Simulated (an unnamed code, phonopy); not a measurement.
## TiC: B_T against temperature, fitted and tested on a withheld row

The database entry behind the starting cell differs from later determinations by our own check (0.1 to 0.3 % short, probably kX units), so it need not match the best structure at ambient conditions.

System: TiC, 1 Ti and 1 C in the cell, space group Fm-3m. Cell as run: a = 3.013, b = 3.013, c = 3.013 Å, angles 60.0, 60.0, 60.0°, 2 atoms. From the study “TiC (Fm-3m): a volume series of phonon spectra”.

Method: DFT LDA, scalar-relativistic, plane waves, PAW; PAW set soft_1 (unnamed code). Settings shared by all rows: cutoff 420 eV.

Phonopy-qha, vinet fit of F(V) at each temperature; no electronic free energy.

Results; the value marked ? is withheld:

```csv
temperature (K),B_T (GPa)
100,275.91
150,275.26
200,274.29
250,273.12
300,271.83
350,270.45
400,269.02
450,267.55
500,266.05
550,264.52
600,262.98
650,261.42
700,259.84
750,258.25
800,256.64
850,255.02
900,?
950,251.75
1000,250.10
1050,248.44
1100,246.76
1150,245.08
1200,243.38
1250,241.68
```

**Question.** Choose a law, fit it, and give the withheld B_T (temperature = 900 K).

**Law.** Once most modes are excited, both the growth of the volume and the vibrations' own part of the curvature go almost in proportion to T, so B_T is close to a straight line. Only rows from 300 K up are used. In symbols, B_T = c0 + c1 τ, τ = T/100 K, with B_T in GPa.

**Fit.** Least squares on 19 rows: the means are 7.68421 for τ and 257.408 for the value; the sums about the means are Sxx = 164.605 and Sxy = -525.159. So c1 = Sxy/Sxx = -3.1904 and c0 = 257.408 − c1 × 7.68421 = 281.924.

```csv
temperature (K),τ,computed,fit,computed − fit
300,3,271.83,272.353,-0.523
350,3.5,270.45,270.758,-0.308
400,4,269.02,269.162,-0.142
450,4.5,267.55,267.567,-0.017
500,5,266.05,265.972,0.078
550,5.5,264.52,264.377,0.143
600,6,262.98,262.782,0.198
650,6.5,261.42,261.186,0.234
700,7,259.84,259.591,0.249
750,7.5,258.25,257.996,0.254
800,8,256.64,256.401,0.239
850,8.5,255.02,254.806,0.214
950,9.5,251.75,251.615,0.135
1000,10,250.10,250.020,0.080
1050,10.5,248.44,248.425,0.015
1100,11,246.76,246.830,-0.070
1150,11.5,245.08,245.234,-0.154
1200,12,243.38,243.639,-0.259
1250,12.5,241.68,242.044,-0.364
```

The modulus falls by 3.19 GPa for each 100 K, 1.2 % of its value at 300 K.

**Prediction.** At temperature = 900 K, τ = 9, so the law predicts 253.210 GPa. The computed value is 253.39 GPa, 0.180 above the prediction (0.1 % of it). The row lies between fitted rows, so this is an interpolation. The miss is smaller than the rms residual of the fit, 0.228.

Wall times in the study that this comes from, which may hold more runs than are used here (unnamed code, LDA, TiC, 2 atoms, cutoff 420 eV), all on 8 threads of Arm Neoverse V2, shared host:

| run | k-mesh | q-mesh | runs | wall time |
| --- | --- | --- | --- | --- |
| SCF | 8×8×8 | – | 1 | 0.77 s |
| cell relaxation | 8×8×8 | – | 1 | 0.8 s |
| cell relaxation | 16×16×16 | – | 2 | 0.96 to 1 s each |
| DFPT phonons | 16×16×16 | 4×4×4 | 6 | 92 s to 1.8 min each |
| SCF | 16×16×16 | – | 5 | 0.49 to 1.1 s each |

[Logs are printed without paths, hosts, clocks, repeated set-up lines and the standing remarks that a program may print on its own settings, such as how far it seeks lower states.]

[Hosts, paths, dates, database ids (printed as entryN), source tags and the programs' standing remarks are cut or masked in the printed files.]

[A step with changed settings may run another functional than the one named; its input shows which.]

[Pressures of single members of a volume series are the stress at the run's cutoff; with an incomplete basis they can lie off −dE/dV of the same runs, and they are not shown converged.]
